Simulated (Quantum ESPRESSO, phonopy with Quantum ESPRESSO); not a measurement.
# LiH (Fm-3m): linear response and finite displacements

Wanted: force constants of LiH (Fm-3m) by two methods.

Main program and level: Quantum ESPRESSO 7.5; DFT PBE, scalar-relativistic, plane waves, GBRV ultrasoft pseudopotentials.

This is a report of a sequence of runs, with most program output left out.

The database entry behind the starting cell differs from later determinations by our own check (the deuteride, about 0.2 % short), so it need not match the best structure at ambient conditions.

## Step 1: The starting structure

The structure is cubic, space group Fm-3m (No. 225). Conventional cell: a = 4.074 Å, b = 4.074 Å, c = 4.074 Å, α = 90.00°, β = 90.00°, γ = 90.00°. Nearest to Li lie 6 H at 2.04 Å. Nearest to H lie 6 Li at 2.04 Å. Farther neighbours are not listed.

## Step 2: A probe with smearing

Before anything dear is run, a loose run with smearing shows whether this is a metal and how far the cell is from rest.

The input, probe.in:

```
&CONTROL
  calculation = 'scf'
  prefix      = 'x'
  outdir      = './tmp'
  pseudo_dir  = './pseudo'
  tprnfor     = .true.
  tstress     = .true.
  verbosity   = 'high'
/
&SYSTEM
  ibrav       = 2
  celldm(1)   = 7.69779937
  nat         = 2
  ntyp        = 2
  ecutwfc     = 45.0
  ecutrho     = 270.0
  occupations = 'smearing'
  smearing    = 'gaussian'
  degauss     = 0.01
/
&ELECTRONS
  conv_thr         = 1.0d-07
  mixing_beta      = 0.7
  electron_maxstep = 100
/
ATOMIC_SPECIES
 Li      6.9400  Li.upf
 H       1.0080  H.upf
ATOMIC_POSITIONS crystal
 Li     0.000000000   0.000000000   0.000000000
 H      0.500000000   0.500000000   0.500000000
K_POINTS automatic
 8 8 8 0 0 0
```

On the command line:

```bash
OMP_NUM_THREADS=1 mpirun -n 2 pw.x -nk 2 -in probe.in > probe.out
```

It took 1.7 s on 2 MPI ranks of Intel Xeon Platinum 8375C at 2.90GHz (Ice Lake), shared host.

Read from the output:

```yaml
volume_per_atom: 8.449 Å³
pressure: -1.563 GPa
gap_on_the_k_mesh: 3.018 eV
```

A gap of 3.0 eV opens on this mesh, so the crystal is taken as an insulator; the start stands at -1.6 GPa.

## Step 3: Relaxation

The relaxation runs at a cutoff a fifth above that of the response, since stress converges more slowly with the basis than frequencies do. Forces and stress are brought to rest with tight thresholds.

The input, relax.in:

```
&CONTROL
  calculation   = 'vc-relax'
  prefix        = 'x'
  outdir        = './tmp'
  pseudo_dir    = './pseudo'
  tprnfor       = .true.
  tstress       = .true.
  forc_conv_thr = 2.0d-05
  etot_conv_thr = 1.0d-07
  nstep         = 40
/
&SYSTEM
  ibrav       = 2
  celldm(1)   = 7.69779937
  nat         = 2
  ntyp        = 2
  ecutwfc     = 54
  ecutrho     = 324.0
  occupations = 'fixed'
  nbnd        = 4
/
&ELECTRONS
  conv_thr         = 1.0d-11
  mixing_beta      = 0.7
  electron_maxstep = 100
/
&IONS
/
&CELL
  press_conv_thr = 0.2
/
ATOMIC_SPECIES
 Li      6.9400  Li.upf
 H       1.0080  H.upf
ATOMIC_POSITIONS crystal
 Li     0.000000000   0.000000000   0.000000000
 H      0.500000000   0.500000000   0.500000000
K_POINTS automatic
 8 8 8 0 0 0
```

On the command line:

```bash
OMP_NUM_THREADS=1 mpirun -n 2 pw.x -nk 2 -in relax.in > relax.out
```

It took 4.4 s on 2 MPI ranks; 8.4 s of CPU time.

Step by step:

| step | energy less that of the first step (eV) | largest force (eV/Å) | pressure (GPa) | volume (Å³) |
| --- | --- | --- | --- | --- |
| 1 | 0.0000 | 0.0000 | -1.64 | 16.90 |
| 2 | -0.0013 | 0.0000 | -1.38 | 16.76 |
| 3 | -0.0029 | 0.0000 | -0.97 | 16.55 |
| 4 | -0.0042 | 0.0000 | -0.33 | 16.23 |
| 5 | -0.0043 | 0.0000 | 0.01 | 16.08 |
| 6 | -0.0043 | 0.0000 | 0.00 | 16.09 |
| 7 | -0.0043 | 0.0000 | 0.00 | 16.09 |

| conventional cell, symmetrised | before | after | change |
| --- | --- | --- | --- |
| a (Å) | 4.074 | 4.007 | -1.6 % |
| b (Å) | 4.074 | 4.007 | -1.6 % |
| c (Å) | 4.074 | 4.007 | -1.6 % |
| volume (Å³/atom) | 8.45 | 8.04 | -4.8 % |

The relaxed structure:

```cif
data_structure
_symmetry_space_group_name_H-M 'P 1'
_symmetry_Int_Tables_number 1
_cell_length_a 2.8335
_cell_length_b 2.8335
_cell_length_c 2.8335
_cell_angle_alpha 60.000
_cell_angle_beta 60.000
_cell_angle_gamma 60.000
_cell_volume 16.09
loop_
_atom_site_label
_atom_site_type_symbol
_atom_site_fract_x
_atom_site_fract_y
_atom_site_fract_z
_atom_site_occupancy
Li1 Li 0.00000 0.00000 0.00000 1
H2 H 0.50000 0.50000 0.50000 1
```

The last row of the table of steps is pw.x's closing run on a basis chosen anew for the final cell, so its energy can jump.

Numbers from this step:

| Property | Result |
| --- | --- |
| volume per atom | 8.043 Å³ |
| pressure | 0 GPa |
| gap on the k-mesh | 2.984 eV |

The volume changes by -4.8 % from the cell with which this run began.

## Step 4: Self-consistent run for the response

The response is built on this ground state, so it is converged far tighter than an energy would need. With a gap, occupations are fixed, which also allows the response to an electric field.

The input, scf.in:

```
&CONTROL
  calculation = 'scf'
  prefix      = 'x'
  outdir      = './tmp'
  pseudo_dir  = './pseudo'
  tprnfor     = .true.
  tstress     = .true.
/
&SYSTEM
  ibrav       = 2
  celldm(1)   = 7.57254349
  nat         = 2
  ntyp        = 2
  ecutwfc     = 45.0
  ecutrho     = 270.0
  occupations = 'fixed'
  nbnd        = 4
/
&ELECTRONS
  conv_thr         = 1.0d-12
  mixing_beta      = 0.7
  electron_maxstep = 100
/
ATOMIC_SPECIES
 Li      6.9400  Li.upf
 H       1.0080  H.upf
ATOMIC_POSITIONS crystal
 Li     0.000000000   0.000000000   0.000000000
 H      0.500000000   0.500000000   0.500000000
K_POINTS automatic
 8 8 8 0 0 0
```

On the command line:

```bash
OMP_NUM_THREADS=1 mpirun -n 2 pw.x -nk 2 -in scf.in > scf.out
```

It took 1.8 s on 2 MPI ranks; 3.4 s of CPU time.

Read from the output:

| Item | Value |
| --- | --- |
| pressure | -0.004 GPa |

The cell stands at -0.004 GPa, close enough for phonons.

## Step 5: Phonons on a q mesh

Linear response treats each wavevector in the unit cell, with no supercell; the 2×2×2 mesh fixes the range of the force constants to be had.

The input, ph.in:

```
phonons
&INPUTPH
  prefix = 'x'
  outdir = './tmp'
  fildyn = 'x.dyn'
  tr2_ph = 1.0d-18
  epsil  = .true.
  ldisp  = .true.
  nq1    = 2
  nq2    = 2
  nq3    = 2
/
```

On the command line:

```bash
OMP_NUM_THREADS=1 mpirun -n 2 ph.x -nk 2 -in ph.in > ph.out
```

Run time: 21 s. Hardware: 2 MPI ranks; 41 s of CPU time.

Read from the output:

```
miss of the charge sum rule                                        : 0.007870 e
largest acoustic frequency at the zone centre before the sum rule  : 7.45 cm⁻¹
highest optical zone-centre mode (no LO-TO term)                   : 584.0 cm⁻¹
lowest optical zone-centre mode                                    : 584.0 cm⁻¹
mean high-frequency dielectric constant                            : 4.456
largest Born charge in size (third of the trace)                   : 1.027 e
lowest mode on the q mesh (acoustic ones at the zone centre apart) : 271.9 cm⁻¹
```

Frequencies (cm⁻¹) at each irreducible wavevector; negative means imaginary. Frequencies by wavevector:

| q (fractions) | star | mode 1 | mode 2 | mode 3 | mode 4 | mode 5 | mode 6 |
| --- | --- | --- | --- | --- | --- | --- | --- |
| 0 0 0 | 1 | 7.45 | 7.45 | 7.45 | 584 | 584 | 584 |
| 0 0 -0.5 | 4 | 271.9 | 271.9 | 520.6 | 769.8 | 769.8 | 1065 |
| 0 -0.5 -0.5 | 3 | 313.6 | 313.6 | 413.6 | 819 | 819 | 1032 |

Born charge (rows field, columns displacement), before the sum rule (e), principal values of the symmetric part by kind of site:

| atom | atoms with these values | low | middle | high | mean |
| --- | --- | --- | --- | --- | --- |
| Li1 | 1 | 1.02 | 1.02 | 1.02 | 1.02 |
| H2 | 1 | -1.03 | -1.03 | -1.03 | -1.03 |

In full for Li1:

```
1.02 0.00 0.00
0.00 1.02 0.00
0.00 0.00 1.02
```

High-frequency dielectric tensor:

```
4.46 0.00 0.00
0.00 4.46 0.00
0.00 0.00 4.46
```

The acoustic modes at Γ come out as far as 7.5 cm⁻¹ from zero, where they should vanish, a small numerical error; the Born charges miss their sum rule by 0.0079 e, which is good.

## Step 6: Fourier transform to real space

The dynamical matrices of the mesh are Fourier-transformed to force constants in real space, after the long-range dipole part is taken out.

The input, q2r.in:

```
&INPUT
  fildyn = 'x.dyn'
  zasr   = 'simple'
  flfrc  = 'x.fc'
/
```

On the command line:

```bash
q2r.x < q2r.in > q2r.out
```

The job ended after 0.63 s (1 thread).

## Step 7: Interpolated phonon bands

From the force constants any wavevector is cheap; points of the mesh come back as solved, but for the sum rule and, in polar crystals, the LO-TO term at Γ; the rest is interpolation.

The input, matdyn.in:

```
&INPUT
  asr              = 'simple'
  flfrc            = 'x.fc'
  flfrq            = 'x.freq'
  flvec            = 'x.modes'
  q_in_band_form   = .true.
  q_in_cryst_coord = .true.
/
8
  0.0000000   0.0000000   0.0000000  12  ! GAMMA
  0.0000000   0.5000000   0.5000000  12  ! X
 -0.0000000   0.6250000   0.3750000   1  ! U
 -0.3750000   0.3750000   0.0000000  12  ! K
  0.0000000   0.0000000   0.0000000  12  ! GAMMA
 -0.0000000   0.5000000   0.0000000  12  ! L
 -0.2500000   0.5000000   0.2500000  12  ! W
  0.0000000   0.5000000   0.5000000   1  ! X
```

On the command line:

```bash
matdyn.x -in matdyn.in > matdyn.out
```

It took 0.6 s on 1 thread.

This step gave:

```yaml
lowest_frequency_on_the_path: 0 cm⁻¹
```

Matdyn.x, sum rule simple. Phonon branches along the path, in cm⁻¹:

| point | branch 1 | branch 2 | branch 3 | branch 4 | branch 5 | branch 6 |
| --- | --- | --- | --- | --- | --- | --- |
| Γ | 0 | 0 | 0 | 584 | 584 | 1076 |
| halfway | 258 | 258 | 344 | 713 | 713 | 1051 |
| X | 314 | 314 | 414 | 819 | 819 | 1032 |
| halfway | 309 | 338 | 410 | 819 | 843 | 1016 |
| U | 296 | 388 | 399 | 814 | 902 | 972 |
| jump to K | 296 | 388 | 399 | 814 | 902 | 972 |
| halfway | 224 | 289 | 387 | 708 | 743 | 1050 |
| Γ | 0 | 0 | 0 | 584 | 584 | 1076 |
| halfway | 212 | 212 | 364 | 677 | 677 | 1072 |
| L | 272 | 272 | 521 | 770 | 770 | 1064 |
| halfway | 286 | 330 | 467 | 798 | 856 | 1005 |
| W | 338 | 380 | 380 | 845 | 928 | 928 |
| halfway | 326 | 337 | 406 | 832 | 852 | 1001 |
| X | 314 | 314 | 414 | 819 | 819 | 1032 |

All branches are real along the path.

## Step 8: Sums over the zone

Sums over the zone need many more wavevectors than were solved, so the interpolation is sampled on a dense mesh.

The input, matdyn.in:

```
&INPUT
  asr    = 'simple'
  flfrc  = 'x.fc'
  dos    = .true.
  fldos  = 'x.dos'
  nk1    = 19
  nk2    = 19
  nk3    = 19
  deltaE = 1.0
/
```

On the command line:

```bash
matdyn.x -in matdyn.in > matdyn.out
```

Run time: 17 s. Hardware: 1 thread.

Read from the output:

```
share of modes beyond 3i cm⁻¹ on the dense interpolated mesh : 0
```

The phonon density of states has structure finer than the step of the table below, so its rows give means over 25 cm⁻¹, whole bins alone (the curve runs from 0 to 1071 cm⁻¹). Peaks (cm⁻¹: height): total 273.0: 0.0211, 413.0: 0.0189, 819.0: 0.0165, 1029.0: 0.0115; H 819.0: 0.0165, 1029.0: 0.0113; Li 273.0: 0.0209, 413.0: 0.0187.

Tetrahedra. The phonon density of states by wavenumber; means over each step; values in 1/cm⁻¹/cell:

| wavenumber (cm⁻¹) | total | H | Li |
| --- | --- | --- | --- |
| 25 | 1.0e-5 | 0 | 5.7e-6 |
| 50 | 4.3e-5 | 4.0e-6 | 4.0e-5 |
| 75 | 1.6e-4 | 1.6e-5 | 1.4e-4 |
| 100 | 3.3e-4 | 3.4e-5 | 2.9e-4 |
| 125 | 5.7e-4 | 5.3e-5 | 5.2e-4 |
| 150 | 9.7e-4 | 7.9e-5 | 8.8e-4 |
| 175 | 0.00155 | 1.0e-4 | 0.00144 |
| 200 | 0.00259 | 1.3e-4 | 0.00246 |
| 225 | 0.00446 | 1.5e-4 | 0.00432 |
| 250 | 0.00881 | 1.6e-4 | 0.00865 |
| 275 | 0.0189 | 1.6e-4 | 0.0187 |
| 300 | 0.0195 | 1.5e-4 | 0.0194 |
| 325 | 0.0131 | 1.1e-4 | 0.0130 |
| 350 | 0.00934 | 1.0e-4 | 0.00924 |
| 375 | 0.00624 | 1.1e-4 | 0.00614 |
| 400 | 0.00854 | 1.4e-4 | 0.00840 |
| 425 | 0.0121 | 1.7e-4 | 0.0119 |
| 450 | 0.00677 | 9.0e-5 | 0.00669 |
| 475 | 0.00387 | 4.1e-5 | 0.00383 |
| 500 | 0.00201 | 1.4e-5 | 0.00200 |
| 525 | 1.9e-4 | 0 | 1.9e-4 |
| 550 | 0 | 0 | 0 |
| 575 | 2.9e-5 | 2.6e-5 | 3.9e-6 |
| 600 | 7.3e-4 | 6.5e-4 | 7.5e-5 |
| 625 | 0.00144 | 0.00133 | 1.1e-4 |
| 650 | 0.00210 | 0.00198 | 1.2e-4 |
| 675 | 0.00286 | 0.00274 | 1.2e-4 |
| 700 | 0.00384 | 0.00374 | 1.1e-4 |
| 725 | 0.00526 | 0.00517 | 9.2e-5 |
| 750 | 0.00772 | 0.00765 | 7.7e-5 |
| 775 | 0.0129 | 0.0129 | 6.4e-5 |
| 800 | 0.0150 | 0.0150 | 5.1e-5 |
| 825 | 0.0126 | 0.0126 | 3.5e-5 |
| 850 | 0.00599 | 0.00598 | 1.2e-5 |
| 875 | 0.00487 | 0.00487 | 6.4e-6 |
| 900 | 0.00374 | 0.00374 | 0 |
| 925 | 8.6e-4 | 8.6e-4 | 0 |
| 950 | 0.00197 | 0.00196 | 7.0e-7 |
| 975 | 0.00492 | 0.00491 | 1.1e-5 |
| 1000 | 0.00765 | 0.00761 | 4.4e-5 |
| 1025 | 0.0106 | 0.0105 | 1.5e-4 |
| 1050 | 0.0107 | 0.0103 | 4.0e-4 |

## Step 9: Modes with the sum rule

A rigid shift of the crystal must cost nothing, but grids and finite bases break this; the acoustic sum rule is imposed before the matrix is diagonalised again. With Born charges the intensities follow, and the static dielectric tensor.

The input, dynmat.in:

```
&INPUT
  fildyn = 'x.dyn1'
  asr    = 'simple'
  fileig = 'dynmat.eig'
  lperm  = .true.
/
```

On the command line:

```bash
dynmat.x -in dynmat.in > dynmat.out
```

Wall time 0.58 s (1 thread).

This step gave:

* highest optical zone-centre mode (no LO-TO term): 583.8 cm⁻¹
* lowest optical zone-centre mode: 583.8 cm⁻¹
* mean static dielectric constant: 15.13

Unit eigenvectors of the mass-weighted matrix after the sum rule; no LO-TO term. The modes at Γ (shares of kinetic energy by element, %):

| mode | frequency (cm⁻¹) | symmetry | Li % | H % |
| --- | --- | --- | --- | --- |
| 1 | 0.0 | acoustic | 87 | 13 |
| 2 | 0.0 | acoustic | 87 | 13 |
| 3 | 0.0 | acoustic | 87 | 13 |
| 4 | 583.8 | T1u | 13 | 87 |
| 5 | 583.8 | T1u | 13 | 87 |
| 6 | 583.8 | T1u | 13 | 87 |

Displacements in mode 4 (583.8 cm⁻¹), the largest set to 1:
```
Li1 -0.15  0.03  0.00
H2   1.00 -0.23  0.00
```

Degenerate modes summed, no LO-TO term. Infrared lines, with heights relative to the strongest:

| position (cm⁻¹) | lines merged | label | IR intensity, relative |
| --- | --- | --- | --- |
| 584 | 3 | T1u | 100 |

Static dielectric tensor (ions relaxed, fixed cell):

```
15.13  0.00  0.00
 0.00 15.13  0.00
 0.00  0.00 15.13
```

The rule moves no optical mode by more than 0.2 cm⁻¹.

## Step 10: Sum rules set otherwise (asr no)

Without the rule the raw error of the acoustic modes shows.

The input, dynmat.in:

```
&INPUT
  fildyn = 'x.dyn1'
  asr    = 'no'
  fileig = 'dynmat.eig'
  lperm  = .true.
/
```

On the command line:

```bash
dynmat.x -in dynmat.in > dynmat.out
```

Run time: 0.59 s. Hardware: 1 thread.

Numbers from this step:

```yaml
highest_optical_zone_centre_mode_no_lo_to_term: 584.0 cm⁻¹
lowest_optical_zone_centre_mode: 584.0 cm⁻¹
mean_static_dielectric_constant: 15.19
```

Zone-centre frequencies as printed; negative means imaginary. Modes:

| mode | frequency (cm⁻¹) |
| --- | --- |
| 1 | 7.45 |
| 2 | 7.45 |
| 3 | 7.45 |
| 4 | 584 |
| 5 | 584 |
| 6 | 584 |

Against the first rule no mode moves by more than 7.5 cm⁻¹.

## Step 11: Sum rules set otherwise (asr crystal)

The rule can be imposed in more than one way; the choices should agree where the raw error is small.

The input, dynmat.in:

```
&INPUT
  fildyn = 'x.dyn1'
  asr    = 'crystal'
  fileig = 'dynmat.eig'
  lperm  = .true.
/
```

On the command line:

```bash
dynmat.x -in dynmat.in > dynmat.out
```

Elapsed: 0.58 s, on 1 thread.

This step gave:

```yaml
highest_optical_zone_centre_mode_no_lo_to_term: 583.9 cm⁻¹
lowest_optical_zone_centre_mode: 583.9 cm⁻¹
mean_static_dielectric_constant: 15.13
```

Zone-centre frequencies as printed; negative means imaginary. Modes:

| mode | frequency (cm⁻¹) |
| --- | --- |
| 1 | 0 |
| 2 | 0 |
| 3 | 0 |
| 4 | 583.9 |
| 5 | 583.9 |
| 6 | 583.9 |

Against the first rule no mode moves by more than 0.2 cm⁻¹.

## Step 12: Modes along a direction of q (1 0 0)

A longitudinal polar mode sets up a macroscopic field that stiffens it; the term hangs on the direction from which q goes to zero.

The input, dynmat.in:

```
&INPUT
  fildyn = 'x.dyn1'
  asr    = 'simple'
  fileig = 'dynmat.eig'
  q(1)   = 1.0
  q(2)   = 0.0
  q(3)   = 0.0
/
```

On the command line:

```bash
dynmat.x -in dynmat.in > dynmat.out
```

Run time: 0.59 s. Hardware: 1 thread.

Numbers from this step:

```
highest mode moved by the LO-TO term : 1076 cm⁻¹
```

Zone-centre frequencies as printed; negative means imaginary. Modes:

| mode | frequency (cm⁻¹) |
| --- | --- |
| 1 | 0 |
| 2 | 0 |
| 3 | 0 |
| 4 | 583.8 |
| 5 | 583.8 |
| 6 | 1076 |

The field moves one mode, from 584 to 1076 cm⁻¹; the others stay.

## Step 13: The dispersion under another sum rule (asr no)

The sum rule corrects the force constants themselves, so it can shift branches at any wavevector, low ones most.

The input, matdyn.in:

```
&INPUT
  asr              = 'no'
  flfrc            = 'x.fc'
  flfrq            = 'x.freq'
  flvec            = 'x.modes'
  q_in_band_form   = .true.
  q_in_cryst_coord = .true.
/
8
  0.0000000   0.0000000   0.0000000   8  ! GAMMA
  0.0000000   0.5000000   0.5000000   8  ! X
 -0.0000000   0.6250000   0.3750000   1  ! U
 -0.3750000   0.3750000   0.0000000   8  ! K
  0.0000000   0.0000000   0.0000000   8  ! GAMMA
 -0.0000000   0.5000000   0.0000000   8  ! L
 -0.2500000   0.5000000   0.2500000   8  ! W
  0.0000000   0.5000000   0.5000000   1  ! X
```

On the command line:

```bash
matdyn.x -in matdyn.in > matdyn.out
```

It took 0.59 s on 1 thread.

Numbers from this step:

```yaml
lowest_frequency_on_the_path: 7.447 cm⁻¹
```

Matdyn.x, sum rule no. Phonon branches along the path, in cm⁻¹:

| point | branch 1 | branch 2 | branch 3 | branch 4 | branch 5 | branch 6 |
| --- | --- | --- | --- | --- | --- | --- |
| Γ | 7 | 7 | 7 | 584 | 584 | 1076 |
| halfway | 258 | 258 | 344 | 713 | 713 | 1051 |
| X | 314 | 314 | 414 | 819 | 819 | 1032 |
| halfway | 309 | 338 | 410 | 819 | 843 | 1016 |
| U | 296 | 388 | 399 | 814 | 902 | 972 |
| jump to K | 296 | 388 | 399 | 814 | 902 | 972 |
| halfway | 224 | 289 | 387 | 708 | 743 | 1050 |
| Γ | 7 | 7 | 7 | 584 | 584 | 1076 |
| halfway | 212 | 212 | 364 | 677 | 677 | 1072 |
| L | 272 | 272 | 521 | 770 | 770 | 1065 |
| halfway | 286 | 330 | 467 | 798 | 856 | 1005 |
| W | 339 | 380 | 380 | 846 | 928 | 928 |
| halfway | 326 | 337 | 406 | 832 | 852 | 1001 |
| X | 314 | 314 | 414 | 819 | 819 | 1032 |

At the labelled points the branches move by no more than 7.5 cm⁻¹.

## Step 14: Forces on displaced supercells

Forces on all atoms of a supercell with one atom moved give a row of the force constants; symmetry keeps the number of cells small.

phonopy's generate_displacements, with the cell and distance of the script printed below, gave the displaced supercells; each was written as a pw.x input.

The input, disp-001.in:

```
&CONTROL
  calculation = 'scf'
  prefix      = 'x'
  outdir      = './tmp'
  pseudo_dir  = './pseudo'
  tprnfor     = .true.
/
&SYSTEM
  ibrav       = 0
  nat         = 16
  ntyp        = 2
  ecutwfc     = 45.0
  ecutrho     = 270.0
  occupations = 'fixed'
  nbnd        = 18
/
&ELECTRONS
  conv_thr         = 1.0d-10
  mixing_beta      = 0.7
  electron_maxstep = 100
/
ATOMIC_SPECIES
 Li      6.9400  Li.upf
 H       1.0080  H.upf
CELL_PARAMETERS angstrom
    -4.007217443    0.000000000    4.007217443
     0.000000000    4.007217443    4.007217443
    -4.007217443    4.007217443    0.000000000
ATOMIC_POSITIONS crystal
 Li     0.003529166   0.000000000   0.000000000
 Li     0.500000000   0.000000000   0.000000000
 Li     0.000000000   0.500000000   0.000000000
 Li     0.500000000   0.500000000   0.000000000
 Li     0.000000000   0.000000000   0.500000000
 Li     0.500000000   0.000000000   0.500000000
 Li     0.000000000   0.500000000   0.500000000
 Li     0.500000000   0.500000000   0.500000000
 H      0.250000000   0.250000000   0.250000000
 H      0.750000000   0.250000000   0.250000000
 H      0.250000000   0.750000000   0.250000000
 H      0.750000000   0.750000000   0.250000000
 H      0.250000000   0.250000000   0.750000000
 H      0.750000000   0.250000000   0.750000000
 H      0.250000000   0.750000000   0.750000000
 H      0.750000000   0.750000000   0.750000000
K_POINTS automatic
 4 4 4 0 0 0
```

On the command line:

```bash
OMP_NUM_THREADS=1 pw.x -in disp-001.in > disp-001.out
```

Elapsed: 25 s, on 1 thread.

## Step 15: Displaced cells

disp-002.in, as its differences from disp-001.in of step 14:

```diff
@@ -29,3 +29,3 @@
 ATOMIC_POSITIONS crystal
- Li     0.003529166   0.000000000   0.000000000
+ Li     0.000000000   0.000000000   0.000000000
  Li     0.500000000   0.000000000   0.000000000
@@ -37,3 +37,3 @@
  Li     0.500000000   0.500000000   0.500000000
- H      0.250000000   0.250000000   0.250000000
+ H      0.253529166   0.250000000   0.250000000
  H      0.750000000   0.250000000   0.250000000
```

On the command line:

```bash
OMP_NUM_THREADS=1 pw.x -in disp-002.in > disp-002.out
```

Wall time 30 s (1 thread).

(Continued in part 2 of 2.)

[Host names and launcher messages were left out of these logs when they were recorded.]

[Logs are printed without paths, hosts, clocks, repeated set-up lines and the standing remarks that a program may print on its own settings, such as how far it seeks lower states.]

[Hosts, paths, dates, database ids (printed as entryN), source tags and the programs' standing remarks are cut or masked in the printed files.]
